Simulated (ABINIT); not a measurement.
**KBr (Pm-3m): G0W0 with ABINIT, start to end**

Wanted: ground state, empty states, screening and self-energy for KBr (Pm-3m).

Program: ABINIT 10.8.3. Level of theory: LDA and many-body steps on it, plane waves. Results are calculated unless marked as measured.

### Step 1. The structure

Symmetry: Pm-3m, No. 221, cubic system. Conventional cell: a = 4.043 Å, b = 4.043 Å, c = 4.043 Å, α = 90.00°, β = 90.00°, γ = 90.00°. Nearest to K lie 8 Br at 3.50 Å. Nearest to Br lie 8 K at 3.50 Å. Farther neighbours and most contacts between anions are not listed.

The cell and positions are those that the Materials Project relaxed with its own functionals (PBE, PBE+U or r2SCAN), kept fixed. This is not the form that KBr usually takes at ambient conditions.

### Step 2. Ground state

This step: ABINIT 10.8.3; DFT, LDA, plane waves, norm-conserving pseudopotentials.

The ground-state density comes first.

The input, run.abi:

```
acell 3*1.0 Angstrom
rprim 
  4.043499000000 0.000000000000 0.000000000000
  0.000000000000 4.043499000000 0.000000000000
  0.000000000000 0.000000000000 4.043499000000
ntypat 2
znucl 19 35
natom 2
typat 1 2
xred 
  0.000000000000 0.000000000000 0.000000000000
  0.500000000000 0.500000000000 0.500000000000
pp_dirpath "pseudos"
pseudos "K.upf, Br.upf"
ecut 32
ngkpt 6 6 6
nshiftk 1
shiftk 0 0 0
kptopt 1
chksymbreak 0
nband 13
occopt 1
tolvrs 1e-10
nstep 60
prtwf 0
optforces 0
optstress 0
indata_prefix "in"
outdata_prefix "out"
tmpdata_prefix "tmp"
```

The run is started by

```sh
$ OMP_NUM_THREADS=1 mpirun -n 4 abinit run.abi > log
```

Numbers of over 12 decimals in the logs are rounded to 6 here.

Output:

```text
.Version 10.8.3 of ABINIT. v10.8.2 released Aug 2026.

 Symmetries : space group Pm -3 m (#221); Bravais cP (primitive cubic)
================================================================================
 Values of the parameters that define the memory need of the present run
     intxc =       0    ionmov =       0      iscf =       7    lmnmax =       6
     lnmax =       6     mgfft =      40  mpssoang =       3    mqgrid =    3001
     natom =       2  nloc_mem =       1    nspden =       1   nspinor =       1
    nsppol =       1      nsym =      48    n1xccc =    2501    ntypat =       2
    occopt =       1   xclevel =       1
-    mband =          13        mffmem =           1         mkmem =           5
       mpw =        3876          nfft =       64000          nkpt =          20
================================================================================
  Rough estimation (10% accuracy) of disk space for files :
================================================================================

--------------------------------------------------------------------------------
------------- Echo of variables that govern the present computation ------------
--------------------------------------------------------------------------------
 -outvars: echo values of preprocessed input variables --------
            acell      1.8897261259E+00  1.8897261259E+00  1.8897261259E+00 Bohr

      chksymbreak           0
             ecut      3.20000000E+01 Hartree
-          fftalg         312

              ixc       -1012
              kpt      0.00000000E+00  0.00000000E+00  0.00000000E+00
                       1.66666667E-01  0.00000000E+00  0.00000000E+00
                       3.33333333E-01  0.00000000E+00  0.00000000E+00
                       5.00000000E-01  0.00000000E+00  0.00000000E+00
                       1.66666667E-01  1.66666667E-01  0.00000000E+00
                       3.33333333E-01  1.66666667E-01  0.00000000E+00
                       5.00000000E-01  1.66666667E-01  0.00000000E+00
                       3.33333333E-01  3.33333333E-01  0.00000000E+00
                       5.00000000E-01  3.33333333E-01  0.00000000E+00
   [... 9 further rows ...]
                       5.00000000E-01  5.00000000E-01  3.33333333E-01
                       5.00000000E-01  5.00000000E-01  5.00000000E-01
         kptrlatt        6    0    0      0    6    0      0    0    6
          kptrlen      4.58466342E+01
P           mkmem           5
            natom           2
            nband          13
            ngfft          40      40      40
             nkpt          20
            nstep          60
             nsym          48
           ntypat           2
              occ      2.000000  2.000000  2.000000  2.000000  2.000000  2.000000
                       2.000000  2.000000  0.000000  0.000000  0.000000  0.000000
                       0.000000
        optforces           0
        optstress           0
            prtwf           0
            rprim      4.0434990000E+00  0.0000000000E+00  0.0000000000E+00
[...]
spgroup         221

           tolvrs      1.00000000E-10

             xred      0.0000000000E+00  0.0000000000E+00  0.0000000000E+00
[...]
znucl       19.00000   35.00000

================================================================================

 chkinp: Checking input parameters for consistency.

================================================================================
== DATASET  1 ==================================================================
-   mpi_nproc: 4, omp_nthreads: 1 (-1 if OMP is not activated)

--- !DatasetInfo
iteration_state: {dtset: 1, }
dimensions: {natom: 2, nkpt: 20, mband: 13, nsppol: 1, nspinor: 1, nspden: 1, mpw: 3876, }
cutoff_energies: {ecut:  32.0, pawecutdg:  -1.0, }
electrons: {nelect:   1.60000000E+01, charge:   0.00000000E+00, occopt:   1.00000000E+00, tsmear:   1.00000000E-02, }

 Real(R)+Recip(G) space primitive vectors, cartesian coordinates (Bohr,Bohr^-1):
 R(1)=  7.6411057  0.0000000  0.0000000  G(1)=  0.1308711  0.0000000  0.0000000
 R(2)=  0.0000000  7.6411057  0.0000000  G(2)=  0.0000000  0.1308711  0.0000000
 R(3)=  0.0000000  0.0000000  7.6411057  G(3)=  0.0000000  0.0000000  0.1308711
 Unit cell volume ucvol=  4.4613739E+02 bohr^3
 Angles (23,13,12)=  9.00000000E+01  9.00000000E+01  9.00000000E+01 degrees

 getcut: wavevector=  0.0000  0.0000  0.0000  ngfft=  40  40  40
         ecut(hartree)=     32.000   => boxcut(ratio)=   2.05572

--- Pseudopotential description ------------------------------------------------
- K Generated using ONCVPSP code by D. R. Hamann
- 19.00000   9.00000  180309                  znucl, zion, pspdat
12 -1012 2 -1 2170                            pspcod,pspxc,lmax,lloc,mmax
     nproj     2     2     2
  pspatm : epsatm=    8.21740868
         --- l  ekb(1:nproj) -->
[...]
pspatm: atomic psp has been read  and splines computed

- Br Generated using ONCVPSP code by D. R. Hamann
- 35.00000   7.00000  180309                  znucl, zion, pspdat
12 -1012 2 -1 1084                            pspcod,pspxc,lmax,lloc,mmax
     nproj     2     2     2
  pspatm : epsatm=   10.24179696
         --- l  ekb(1:nproj) -->
[...]
2    2.423121    0.400160
 pspatm: atomic psp has been read  and splines computed

   2.95347290E+02                                ecore*ucvol(ha*bohr**3)
--------------------------------------------------------------------------------

_setup2: Arith. and geom. avg. npw (full set) are    3858.338    3858.319

================================================================================

--- !BeginCycle
iteration_state: {dtset: 1, }
solver: {iscf: 7, nstep: 60, nline: 4, wfoptalg: 0, }
tolerances: {tolvrs: 1.00E-10, }

     iter   Etot(hartree)      deltaE(h)  residm     vres2
 ETOT  1  -45.807253811317    -4.581E+01 4.106E-02 6.389E+01
 ETOT  2  -45.827218190999    -1.996E-02 2.124E-02 1.533E+00
 ETOT  3  -45.827415010310    -1.968E-04 2.737E-03 5.344E-01
 ETOT  4  -45.827453503118    -3.849E-05 4.470E-04 6.214E-03
 ETOT  5  -45.827453806413    -3.033E-07 3.262E-04 3.973E-05
 ETOT  6  -45.827453809949    -3.537E-09 3.895E-04 3.577E-06
 ETOT  7  -45.827453810436    -4.868E-10 3.137E-04 8.725E-08
 ETOT  8  -45.827453810456    -2.032E-11 5.596E-04 1.060E-09
 ETOT  9  -45.827453810458    -1.592E-12 3.418E-04 6.624E-12

 At SCF step    9       vres2   =  6.62E-12 < tolvrs=  1.00E-10 =>converged.

--- !ResultsGS
iteration_state: {dtset: 1, }
comment   : Summary of ground state results
lattice_vectors:
- [  7.6411057,   0.0000000,   0.0000000, ]
- [  0.0000000,   7.6411057,   0.0000000, ]
- [  0.0000000,   0.0000000,   7.6411057, ]
lattice_lengths: [   7.64111,    7.64111,    7.64111, ]
lattice_angles: [ 90.000,  90.000,  90.000, ] # degrees, (23, 13, 12)
lattice_volume:   4.4613739E+02
convergence: {deltae: -1.592E-12, res2:  6.624E-12, residm:  3.418E-04, diffor:  0.000E+00, }
etotal    :  -4.58274538E+01
entropy   :   0.00000000E+00
fermie    :   3.43260101E-02
cartesian_stress_tensor: null
pressure_GPa: null
xred      :
- [  0.0000E+00,   0.0000E+00,   0.0000E+00,  K]
- [  5.0000E-01,   5.0000E-01,   5.0000E-01, Br]
cartesian_forces: null
force_length_stats: {min: null, max: null, mean: null, }

 Integrated electronic density in atomic spheres:
 ------------------------------------------------
 Atom  Sphere_radius  Integrated_density
    1        2.00000          6.89846221
    2        2.00000          4.21823221
================================================================================

 ----iterations are completed or convergence reached----

 Mean square residual over all n,k,spin=   30.877E-07; max=  34.182E-05
 reduced coordinates (array xred) for    2 atoms
       0.000000000000      0.000000000000      0.000000000000
       0.500000000000      0.500000000000      0.500000000000
 rms dE/dt=  0.0000E+00; max dE/dt=  0.0000E+00; dE/dt below (all hartree)
    1       0.000000000000      0.000000000000      0.000000000000
    2       0.000000000000      0.000000000000      0.000000000000

 cartesian coordinates (angstrom) at end:
    1      0.000000     0.000000     0.000000
    2      2.021749     2.021749     2.021749
 length scales=  1.889726125908  1.889726125908  1.889726125908 bohr
              =  1.000000000000  1.000000000000  1.000000000000 angstroms
 prteigrs : about to open file out_EIG
 Fermi (or HOMO) energy (hartree) =   0.03433   Average Vxc (hartree)=  -0.31065
 Eigenvalues (hartree) for nkpt=  20  k points:
 kpt#   1, nband= 13, wtk=  0.00463, kpt=  0.0000  0.0000  0.0000 (reduced coord)
  -1.00646   -0.43803   -0.40435   -0.40435   -0.40435    0.02448    0.02448    0.02448
   0.16197    0.23988    0.23988    0.38272    0.38272
 prteigrs : prtvol=0 or 1, do not print more k-points.

--- !EnergyTerms
iteration_state     : {dtset: 1, }
comment             : Components of total free energy in Hartree
kinetic             :  1.46295787532598E+01
hartree             :  8.58922404374417E+00
xc                  : -1.14049161705003E+01
Ewald energy        : -3.07476838419159E+01
psp_core            :  6.62009723704096E-01
local_psp           : -3.41443832685343E+01
non_local_psp       :  6.58871694978439E+00
total_energy        : -4.58274538104581E+01
total_energy_eV     : -1.24702854630623E+03
band_energy         : -5.31307535367198E+00

== END DATASET(S) ==============================================================
================================================================================

 -outvars: echo values of variables after computation  --------
           etotal     -4.5827453810E+01
            nband          13
             nkpt          20
          spgroup         221
 [... the other variables as echoed above ...]

 Calculation completed.
```

Elapsed: 9 s, on 4 MPI ranks of Arm Neoverse V1, shared host; peak memory 0.29 GiB; 35 s of CPU time.

Numbers from this step:

| Property | Result |
| --- | --- |
| total energy | -1247.0285 eV |
| gap | 3.473 eV |
| k of the valence top | 0.5, 0.5, 0 |
| k of the conduction bottom | 0, 0, 0 |
| least direct gap | 3.741 eV |

The gap is indirect, with the least direct gap 0.27 eV higher.

(Continued in part 2 of 3.)

[Paths, hosts, dates, memory and timing lines, banners, echoed tables and standing remarks are left out of the program output.]

[Logs are printed without paths, hosts, clocks, repeated set-up lines and the standing remarks that a program may print on its own settings, such as how far it seeks lower states.]

[Runs of the session that timed out or met a known fault of the program may be left out.]

[Hosts, paths, dates, database ids (printed as entryN), source tags and the programs' standing remarks are cut or masked in the printed files.]

[G0W0 gaps are taken among the corrected bands and points alone; a level outside them can change the order at an edge.]

[Where the unnamed code stands beside ABINIT at settings called matched, ABINIT's density can come from a denser mesh and the files from another edition; pairs whose starting gaps differed by over 0.03 eV were left out, so agreement reads better than it is.]
